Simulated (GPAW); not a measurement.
**MnRh: cost and accuracy of the smearing**

Two starts of MnRh are run at each rung of the smearing. Which rung is enough?

Program: GPAW 26.7.0. Level of theory: PBE; plane waves with GPAW's PAW setups, scalar-relativistic. Results are calculated unless marked as measured.

## 1. Set-up

It takes space group Pm-3m (No. 221, cubic). The conventional cell has a = 3.044 Å, b = 3.044 Å, c = 3.044 Å, α = 90.00°, β = 90.00°, γ = 90.00°. Nearest to Mn lie 8 Rh at 2.64 Å. Nearest to Rh lie 8 Mn at 2.64 Å. Farther neighbours are not listed.

As a file:

```cif
data_structure
_symmetry_space_group_name_H-M 'P 1'
_symmetry_Int_Tables_number 1
_cell_length_a 3.0440
_cell_length_b 3.0440
_cell_length_c 3.0440
_cell_angle_alpha 90.000
_cell_angle_beta 90.000
_cell_angle_gamma 90.000
_cell_volume 28.21
loop_
_atom_site_label
_atom_site_type_symbol
_atom_site_fract_x
_atom_site_fract_y
_atom_site_fract_z
_atom_site_occupancy
Mn1 Mn 0.00000 0.00000 0.00000 1
Rh2 Rh 0.50000 0.50000 0.50000 1
```

## 2. Rung 1 (width 0.4 eV), start ferro +

A wide smearing converges easily but acts like a high temperature on the moments; each rung narrows it.

File order1.py:

```python
import json
import numpy as np
from ase import Atoms
from ase.parallel import paropen, parprint
from gpaw import GPAW

atoms = Atoms(['Mn', 'Rh'],
    cell=[[3.044, 0.0, 0.0],
         [0.0, 3.044, 0.0],
         [0.0, 0.0, 3.044]],
    scaled_positions=[[0.0, 0.0, 0.0],
         [0.5, 0.5, 0.5]],
    pbc=True,
    magmoms=[3.5, 0.0])
atoms.calc = GPAW(mode={'name': 'pw', 'ecut': 550},
    xc='PBE',
    kpts={'size': (10, 10, 10), 'gamma': True},
    occupations={'name': 'fermi-dirac', 'width': 0.4},
    convergence={'density': 1e-05, 'energy': 1e-05},
    maxiter=200,
    symmetry={'tolerance': 1e-4},
    txt='order1.txt')
e = atoms.get_potential_energy(force_consistent=True)
res = {'free_energy': e, 'energy_sigma0': atoms.get_potential_energy(), 'fermi_energy': atoms.calc.get_fermi_level()}
res['moments'] = atoms.get_magnetic_moments().tolist()
res['total'] = atoms.get_magnetic_moment()
parprint('site moments (muB):', np.round(res['moments'], 3))
parprint(f"total moment: {res['total']:.3f} muB")
parprint(f'free energy: {e:.6f} eV')
atoms.calc.write('order1.gpw')
with paropen('results.json', 'w') as f:
    json.dump(res, f)
```

Command:

```
$ OMP_NUM_THREADS=1 mpirun -n 2 gpaw python order1.py > order1.log
```

Output:

```text
site moments (muB): [3.095 0.324]
total moment: 3.557 muB
free energy: -17.825039 eV

--- order1.txt ---
Input parameters:
  mode=PW(ecut=550),
  convergence={'density': 1e-05, 'energy': 1e-05},
  kpts=MonkhorstPack(size=(10, 10, 10), gamma=True),
  maxiter=200,
  occupations=Occupations(name='fermi-dirac', width=0.4),
  symmetry=Symmetry(tolerance=0.0001),
  xc=XC(name='PBE')

Diagonalizing LCAO Hamiltonian
Converting LCAO to pw mode
   .------.
  /|      |
 * |      |
 | |  Rh  |
 | .------.
 |/      /
 Mn-----*

Atoms  # Å, Bohr magnetons
|   | symbol |        x |        y |        z |    initial magnetic moments |
|---|--------|----------|----------|----------|-----------------------------|
| 0 |     Mn | 0.000000 | 0.000000 | 0.000000 | ( 0.0000,  0.0000,  3.5000) |
| 1 |     Rh | 1.522000 | 1.522000 | 1.522000 | ( 0.0000,  0.0000,  0.0000) |

Unit cell  # Å
| periodic |        x |        y |        z |  lengths |    angles |
|----------|----------|----------|----------|----------|-----------|
|      yes | 3.044000 | 0.000000 | 0.000000 | 3.044000 | 90.000000 |
|      yes | 0.000000 | 3.044000 | 0.000000 | 3.044000 | 90.000000 |
|      yes | 0.000000 | 0.000000 | 3.044000 | 3.044000 | 90.000000 |

Number of symmetries: 48

BZ-sampling:
  Number of BZ points: 1000
  Number of IBZ points: 56

  Monkhorst-Pack size: [10, 10, 10]
  Monkhorst-Pack shift: [0.05, 0.05, 0.05]

Plane wave coefficients: 852
Cutoff: 550.0 eV

Spin-components: 2 (collinear spins)
Bands:           25
Projectors:      12
Spin-degeneracy: 1
Datatype:        complex128

Parallelization:
  kpt:    2
  domain: 1
  band:   1

Density:
  Valence electrons: 30.0
  Components: 2
  Grid points: [18 18 18]
  Charge: 0.0  # |e|

Potential:
  Grid points: [18 18 18]

[... setups left out ...]
Reference energy: -161648.735073  # eV

eigensolver:
  PPCG
  Converge bands: occupied
  niter=2

density mixing:
  MSR1-Mixer
  Pratt-step length: 0.05
  Maximum mixing coefficient: 0.75
  Old densities: 10
  SVD Regularization: 0.005
  Good broyden scale: 1.0
  Trust region scale: 1.0
  Backstep threshold: 4.0
  History deletion threshold: 6.0
  Fourier metric: weight=20.0, sigma=0.015

occupation numbers:
  Fermi-Dirac:
    width: 0.4000  # eV

poisson solver:
  ecut: 4400.0  # eV

xc functional:
  name: PBE with 2 nearest neighbor stencil

convergence criteria:
- Maximum integral of absolute [dens]ity change: 1e-05 electrons / valence electron
- Maximum [total energy] change in last 3 cyles: 1e-05 eV / valence electron
- Maximum integral of absolute [eigenst]ate change: 4e-08 eV^2 / valence electron
maximum number of iterations: 200

SCF iterations
|iter     |      energy | eigst |  dens |  magmom |
|---------|-------------|-------|-------|---------|
|iter:   1|       0s |  -18.802021 | +0.18 |       |  +3.5052|
|iter:   2|       3s |  -17.595556 | -1.71 | -0.85 |  +3.4696|
|iter:   3|       5s |  -17.286861 | -2.62 | -1.16 |  +3.4496|
|iter:   4|       8s |  -17.159429 | -2.38 | -1.35 |  +3.4147|
|iter:   5|      11s |  -17.166974 | -3.63 | -1.76 |  +3.4177|
|iter:   6|      13s |  -17.195352 | -3.17 | -1.83 |  +3.4401|
|iter:   7|      16s |  -17.212075 | -3.53 | -2.16 |  +3.4807|
|iter:   8|      18s |  -17.218436 | -4.32 | -2.52 |  +3.5314|
|iter:   9|      21s |  -17.220107 | -5.53 | -3.08 |  +3.5490|
|iter:  10|      24s |  -17.220197 | -5.96 | -3.46 |  +3.5547|
|iter:  11|      26s |  -17.220378c| -7.33 | -4.07 |  +3.5564|
|iter:  12|      29s |  -17.220573 | -7.80c| -4.14 |  +3.5572|
|iter:  13|      30s |  -17.220596c| -7.76c| -4.68 |  +3.5573|
|iter:  14|      31s |  -17.220604c| -8.10c| -5.09c|  +3.5573|

Converged in 14 steps
Energy contributions relative to reference atoms: (reference = -161648.735073)

Energy contributions:
  Kinetic:           1.191157
  Coulomb:          -2.831740
  Zero:              0.110094
  External:          0.000000
  Xc:              -15.085680
  Entropy:          -1.208870
  Spinorbit:         0.000000
  ----------------------------
  Free energy:     -17.825039
  Extrapolated:    -17.220604

dipole moment: (-6.865483, -6.865483, -6.865483)  # |e|*Ang

Total magnetic moment: (0.000000, 0.000000, 3.557258)

Local magnetic moments
|        x |        y |        z |
|----------|----------|----------|
| 0.000000 | 0.000000 | 3.095371 |  # Mn   0
| 0.000000 | 0.000000 | 0.324462 |  # Rh   1

Fermi level: 9.682
Eigenvalues  # (at kpt = [0.000, 0.000, 0.000])
| band index |      eig [eV] | occ [0-1] |      eig [eV] | occ [0-1] |
|------------|---------------|-----------|---------------|-----------|
|          0 |       -71.100 |     1.000 |       -67.628 |     1.000 |
|        ... |               |           |               |           |
|          6 |       -36.792 |     1.000 |       -36.303 |     1.000 |
|          7 |         1.738 |     1.000 |         2.112 |     1.000 |
|          8 |         4.406 |     1.000 |         5.256 |     1.000 |
|          9 |         4.406 |     1.000 |         5.256 |     1.000 |
|         10 |         7.019 |     0.999 |         8.023 |     0.984 |
|         11 |         7.019 |     0.999 |         8.023 |     0.984 |
|         12 |         7.019 |     0.999 |         8.023 |     0.984 |
|         13 |         8.587 |     0.939 |        11.040 |     0.032 |
|         14 |         8.587 |     0.939 |        11.040 |     0.032 |
|         15 |         9.932 |     0.349 |        12.032 |     0.003 |
|         16 |         9.932 |     0.349 |        12.032 |     0.003 |
|         17 |         9.932 |     0.349 |        12.032 |     0.003 |
|         18 |        18.175 |     0.000 |        18.634 |     0.000 |
|         19 |        18.175 |     0.000 |        18.634 |     0.000 |
|         20 |        18.175 |     0.000 |        18.634 |     0.000 |
|         21 |        25.326 |     0.000 |        26.362 |     0.000 |
|        ... |               |           |               |           |
|         24 |        36.904 |     0.000 |        37.090 |     0.000 |

No gap
No difference between direct/indirect transitions
```

Wall time 39 s (2 MPI ranks of Arm Neoverse V1, shared host); peak memory 0.38 GiB; 77 s of CPU time.

Numbers from this step:

| Item | Value |
| --- | --- |
| magnetization | 3.557 μB |
| final state | ferromagnetic |
| largest moment | 3.095 μB |

After 14 cycles the largest moment stands at 3.10 μB.

## 3. Rung 1 (width 0.4 eV), start antiferro q=(1/2,1/2,1/2) +-

The second start gives the energy difference between the two end states, the quantity that is followed up the ladder. Its q is in fractions of the reciprocal vectors of the first run's cell.

File order2.py:

```python
import json
import numpy as np
from ase import Atoms
from ase.parallel import paropen, parprint
from gpaw import GPAW

atoms = Atoms(['Mn', 'Mn', 'Rh', 'Rh'],
    cell=[[6.088, 0.0, 0.0],
         [3.044, 3.044, 0.0],
         [3.044, 0.0, 3.044]],
    scaled_positions=[[0.0, 0.0, 0.0],
         [0.5, 0.0, 0.0],
         [0.75, 0.5, 0.5],
         [0.25, 0.5, 0.5]],
    pbc=True,
    magmoms=[3.5, -3.5, 0.0, 0.0])
atoms.calc = GPAW(mode={'name': 'pw', 'ecut': 550},
    xc='PBE',
    kpts={'size': (5, 10, 10), 'gamma': True},
    occupations={'name': 'fermi-dirac', 'width': 0.4},
    convergence={'density': 1e-05, 'energy': 1e-05},
    maxiter=200,
    symmetry={'tolerance': 1e-4},
    txt='order2.txt')
e = atoms.get_potential_energy(force_consistent=True)
res = {'free_energy': e, 'energy_sigma0': atoms.get_potential_energy(), 'fermi_energy': atoms.calc.get_fermi_level()}
res['moments'] = atoms.get_magnetic_moments().tolist()
res['total'] = atoms.get_magnetic_moment()
parprint('site moments (muB):', np.round(res['moments'], 3))
parprint(f"total moment: {res['total']:.3f} muB")
parprint(f'free energy: {e:.6f} eV')
atoms.calc.write('order2.gpw')
with paropen('results.json', 'w') as f:
    json.dump(res, f)
```

Command:

```
$ OMP_NUM_THREADS=1 mpirun -n 2 gpaw python order2.py > order2.log
```

Output:

```text
UserWarning: Initial realspace grid (35,24,24) inconsistent with symmetries.
UserWarning: Initial realspace grid (35,24,24) inconsistent with symmetries.
UserWarning: Using symmetrized grid: (35,35,35).

UserWarning: Using symmetrized grid: (35,35,35).

site moments (muB): [ 3.074 -3.074  0.     0.   ]
total moment: -0.000 muB
free energy: -35.695247 eV

--- order2.txt ---
Input parameters:
  mode=PW(ecut=550),
  convergence={'density': 1e-05, 'energy': 1e-05},
  kpts=MonkhorstPack(size=(5, 10, 10), gamma=True),
  maxiter=200,
  occupations=Occupations(name='fermi-dirac', width=0.4),
  symmetry=Symmetry(tolerance=0.0001),
  xc=XC(name='PBE')

Diagonalizing LCAO Hamiltonian
Converting LCAO to pw mode

                   Rh      Rh

       Mn      Mn

Atoms  # Å, Bohr magnetons
|   | symbol |        x |        y |        z |    initial magnetic moments |
|---|--------|----------|----------|----------|-----------------------------|
| 0 |     Mn | 0.000000 | 0.000000 | 0.000000 | ( 0.0000,  0.0000,  3.5000) |
| 1 |     Mn | 3.044000 | 0.000000 | 0.000000 | ( 0.0000,  0.0000, -3.5000) |
| 2 |     Rh | 7.610000 | 1.522000 | 1.522000 | ( 0.0000,  0.0000,  0.0000) |
| 3 |     Rh | 4.566000 | 1.522000 | 1.522000 | ( 0.0000,  0.0000,  0.0000) |

Number of symmetries: 16

BZ-sampling:
  Number of BZ points: 500
  Number of IBZ points: 63

  Monkhorst-Pack size: [5, 10, 10]
  Monkhorst-Pack shift: [0.0, 0.05, 0.05]

Plane wave coefficients: 1667
Cutoff: 550.0 eV

Spin-components: 2 (collinear spins)
Bands:           40
Projectors:      24
Spin-degeneracy: 1
Datatype:        complex128

Parallelization:
  kpt:    2
[...]
|iter:  14|     290s |  -34.448909c| -7.73c| -5.35c|  -0.0000|

Converged in 14 steps
Energy contributions relative to reference atoms: (reference = -323297.470146)

Energy contributions:
  Kinetic:           1.289269
  Coulomb:          -4.741927
  Zero:              0.214441
  External:          0.000000
  Xc:              -29.964353
  Entropy:          -2.492676
  Spinorbit:         0.000000
  ----------------------------
  Free energy:     -35.695247
  Extrapolated:    -34.448909

dipole moment: (-41.222356, -13.740786, -13.740786)  # |e|*Ang

Total magnetic moment: (0.000000, 0.000000, -0.000000)

Local magnetic moments
|        x |        y |         z |
|----------|----------|-----------|
| 0.000000 | 0.000000 |  3.074185 |  # Mn   0
| 0.000000 | 0.000000 | -3.074185 |  # Mn   1
| 0.000000 | 0.000000 |  0.000000 |  # Rh   2
| 0.000000 | 0.000000 |  0.000000 |  # Rh   3

Fermi level: 9.649
Eigenvalues  # (at kpt = [0.000, 0.000, 0.000])
| band index |      eig [eV] | occ [0-1] |      eig [eV] | occ [0-1] |
|------------|---------------|-----------|---------------|-----------|
|          0 |       -71.115 |     1.000 |       -71.115 |     1.000 |
|        ... |               |           |               |           |
|         22 |         6.840 |     0.999 |         6.840 |     0.999 |
|         23 |         8.151 |     0.977 |         8.151 |     0.977 |
|         24 |         8.151 |     0.977 |         8.151 |     0.977 |
|         25 |         8.151 |     0.977 |         8.151 |     0.977 |
[...]
|         35 |        18.025 |     0.000 |        18.025 |     0.000 |
|         36 |        18.247 |     0.000 |        18.247 |     0.000 |
|         37 |        18.247 |     0.000 |        18.247 |     0.000 |
|        ... |               |           |               |           |
|         39 |        18.317 |     0.000 |        18.317 |     0.000 |

No gap
No difference between direct/indirect transitions
```

Wall time 5.6 min (2 MPI ranks); peak memory 0.79 GiB.

Spin moment in the augmentation sphere by atom:

| atom | spin moment in the augmentation sphere (μB) |
| --- | --- |
| Mn1 | 3.07 |
| Mn2 | -3.07 |
| Rh3 | 0.00 |
| Rh4 | 0.00 |

This step gave:

- magnetization: 0 μB
- final state: antiferromagnetic

This start lies -22.6 meV a seeded atom from the first; its largest moment is 3.07 μB.

## 4. Rung 2 (width 0.2 eV), start ferro +

order1.py is the script of step 2 with these lines changed:

```diff
@@ -17,3 +17,3 @@
     kpts={'size': (10, 10, 10), 'gamma': True},
-    occupations={'name': 'fermi-dirac', 'width': 0.4},
+    occupations={'name': 'fermi-dirac', 'width': 0.2},
     convergence={'density': 1e-05, 'energy': 1e-05},
```

Command:

```
$ OMP_NUM_THREADS=1 mpirun -n 2 gpaw python order1.py > order1.log
```

Output:

```text
site moments (muB): [3.408 0.495]
total moment: 4.052 muB
free energy: -17.429147 eV

--- order1.txt ---
Input parameters:
  mode=PW(ecut=550),
  convergence={'density': 1e-05, 'energy': 1e-05},
  kpts=MonkhorstPack(size=(10, 10, 10), gamma=True),
  maxiter=200,
  occupations=Occupations(name='fermi-dirac', width=0.2),
  symmetry=Symmetry(tolerance=0.0001),
  xc=XC(name='PBE')

Diagonalizing LCAO Hamiltonian
[...]
|          9 |         4.339 |     1.000 |         5.369 |     1.000 |
[...]
|         19 |        18.153 |     0.000 |        18.662 |     0.000 |
|         20 |        18.153 |     0.000 |        18.662 |     0.000 |
|         21 |        25.279 |     0.000 |        26.443 |     0.000 |
|        ... |               |           |               |           |
|         24 |        36.904 |     0.000 |        37.114 |     0.000 |

No gap
No difference between direct/indirect transitions

[key lines of the parts left out:]
Free energy:     -17.429147
Converged in 13 steps
dipole moment: (-6.862430, -6.862430, -6.862430)  # |e|*Ang
Fermi level: 9.626
```

Elapsed: 38 s, on 2 MPI ranks; peak memory 0.38 GiB.

This step gave:

```yaml
magnetization: 4.052 μB
final_state: ferromagnetic
largest_moment: 3.408 μB
```

The largest moment moves by +0.31 μB from rung 1, at 0.97 times its CPU time.

## 5. Rung 2 (width 0.2 eV), start antiferro q=(1/2,1/2,1/2) +-

order2.py is the script of step 3 with these lines changed:

```diff
@@ -19,3 +19,3 @@
     kpts={'size': (5, 10, 10), 'gamma': True},
-    occupations={'name': 'fermi-dirac', 'width': 0.4},
+    occupations={'name': 'fermi-dirac', 'width': 0.2},
     convergence={'density': 1e-05, 'energy': 1e-05},
```

Command:

```
$ OMP_NUM_THREADS=1 mpirun -n 2 gpaw python order2.py > order2.log
```

Output:

```text
UserWarning: Initial realspace grid (35,24,24) inconsistent with symmetries.
UserWarning: Initial realspace grid (35,24,24) inconsistent with symmetries.
UserWarning: Using symmetrized grid: (35,35,35).

UserWarning: Using symmetrized grid: (35,35,35).

site moments (muB): [ 3.39 -3.39  0.    0.  ]
total moment: -0.000 muB
free energy: -34.806618 eV

--- order2.txt ---
Input parameters:
  mode=PW(ecut=550),
[...]
|         23 |         8.241 |     0.999 |         8.241 |     0.999 |
[...]
|         33 |        11.695 |     0.000 |        11.695 |     0.000 |
|         34 |        11.695 |     0.000 |        11.695 |     0.000 |
|         35 |        18.024 |     0.000 |        18.024 |     0.000 |
|        ... |               |           |               |           |
|         39 |        18.307 |     0.000 |        18.307 |     0.000 |

No gap
No difference between direct/indirect transitions

[key lines of the parts left out:]
Free energy:     -34.806618
Converged in 15 steps
dipole moment: (-41.176674, -13.725558, -13.725558)  # |e|*Ang
Fermi level: 9.562
```

It took 5.8 min on 2 MPI ranks; peak memory 0.78 GiB.

Read from the output:

| Property | Result |
| --- | --- |
| magnetization | 0 μB |
| final state | antiferromagnetic |
| largest moment | 3.390 μB |

This start lies +25.8 meV a seeded atom from the first, a change of +48.4 meV since rung 1; its largest moment is 3.39 μB.

## 6. Rung 3 (width 0.1 eV), start ferro +

order1.py is the script of step 4 with these lines changed:

```diff
@@ -17,3 +17,3 @@
     kpts={'size': (10, 10, 10), 'gamma': True},
-    occupations={'name': 'fermi-dirac', 'width': 0.2},
+    occupations={'name': 'fermi-dirac', 'width': 0.1},
     convergence={'density': 1e-05, 'energy': 1e-05},
```

Command:

```
$ OMP_NUM_THREADS=1 mpirun -n 2 gpaw python order1.py > order1.log
```

Output:

```text
site moments (muB): [3.418 0.539]
total moment: 4.105 muB
free energy: -17.352000 eV

--- order1.txt ---
Input parameters:
  mode=PW(ecut=550),
  convergence={'density': 1e-05, 'energy': 1e-05},
  kpts=MonkhorstPack(size=(10, 10, 10), gamma=True),
  maxiter=200,
  occupations=Occupations(name='fermi-dirac', width=0.1),
  symmetry=Symmetry(tolerance=0.0001),
  xc=XC(name='PBE')

Diagonalizing LCAO Hamiltonian
[...]
|          9 |         4.325 |     1.000 |         5.391 |     1.000 |
[...]
|         19 |        18.153 |     0.000 |        18.660 |     0.000 |
|         20 |        18.153 |     0.000 |        18.660 |     0.000 |
|         21 |        25.271 |     0.000 |        26.450 |     0.000 |
|        ... |               |           |               |           |
|         24 |        36.904 |     0.000 |        37.119 |     0.000 |

No gap
No difference between direct/indirect transitions

[key lines of the parts left out:]
Free energy:     -17.352000
Converged in 13 steps
dipole moment: (-6.863411, -6.863411, -6.863411)  # |e|*Ang
Fermi level: 9.588
```

It took 38 s on 2 MPI ranks; peak memory 0.38 GiB; 76 s of CPU time.

Numbers from this step:

| Item | Value |
| --- | --- |
| magnetization | 4.105 μB |
| final state | ferromagnetic |
| largest moment | 3.418 μB |

The largest moment moves by +0.01 μB from rung 2, at 1.0 times its CPU time.

## 7. Rung 3 (width 0.1 eV), start antiferro q=(1/2,1/2,1/2) +-

order2.py is the script of step 5 with these lines changed:

```diff
@@ -19,3 +19,3 @@
     kpts={'size': (5, 10, 10), 'gamma': True},
-    occupations={'name': 'fermi-dirac', 'width': 0.2},
+    occupations={'name': 'fermi-dirac', 'width': 0.1},
     convergence={'density': 1e-05, 'energy': 1e-05},
```

Command:

```
$ OMP_NUM_THREADS=1 mpirun -n 2 gpaw python order2.py > order2.log
```

Output:

```text
UserWarning: Initial realspace grid (35,24,24) inconsistent with symmetries.
UserWarning: Initial realspace grid (35,24,24) inconsistent with symmetries.
UserWarning: Using symmetrized grid: (35,35,35).

UserWarning: Using symmetrized grid: (35,35,35).

site moments (muB): [ 3.452 -3.452  0.     0.   ]
total moment: 0.000 muB
free energy: -34.579600 eV

--- order2.txt ---
Input parameters:
  mode=PW(ecut=550),
[...]
|         23 |         8.270 |     1.000 |         8.270 |     1.000 |
[...]
|         33 |        11.730 |     0.000 |        11.730 |     0.000 |
|         34 |        11.730 |     0.000 |        11.730 |     0.000 |
|         35 |        18.023 |     0.000 |        18.023 |     0.000 |
|        ... |               |           |               |           |
|         39 |        18.307 |     0.000 |        18.307 |     0.000 |

No gap
No difference between direct/indirect transitions

[key lines of the parts left out:]
Free energy:     -34.579600
Converged in 15 steps
dipole moment: (-41.155263, -13.718421, -13.718421)  # |e|*Ang
Fermi level: 9.540
```

The job ended after 5.8 min (2 MPI ranks; peak memory 0.79 GiB).

Numbers from this step:

```yaml
magnetization: 0 μB
final_state: antiferromagnetic
largest_moment: 3.452 μB
```

This start lies +62.2 meV a seeded atom from the first, a change of +36.4 meV since rung 2; its largest moment is 3.45 μB.

(Part 1 of 2 ends here.)

[Logs and program files are shortened in this print: banners, set-up blocks, solver, clock and traceback lines can be left out without a mark of their own.]

[Logs are printed without paths, hosts, clocks, repeated set-up lines and the standing remarks that a program may print on its own settings, such as how far it seeks lower states.]

[Hosts, paths, dates, database ids (printed as entryN), source tags and the programs' standing remarks are cut or masked in the printed files.]

[Where a cell is said to come from a database of computed structures, the database is the Materials Project.]
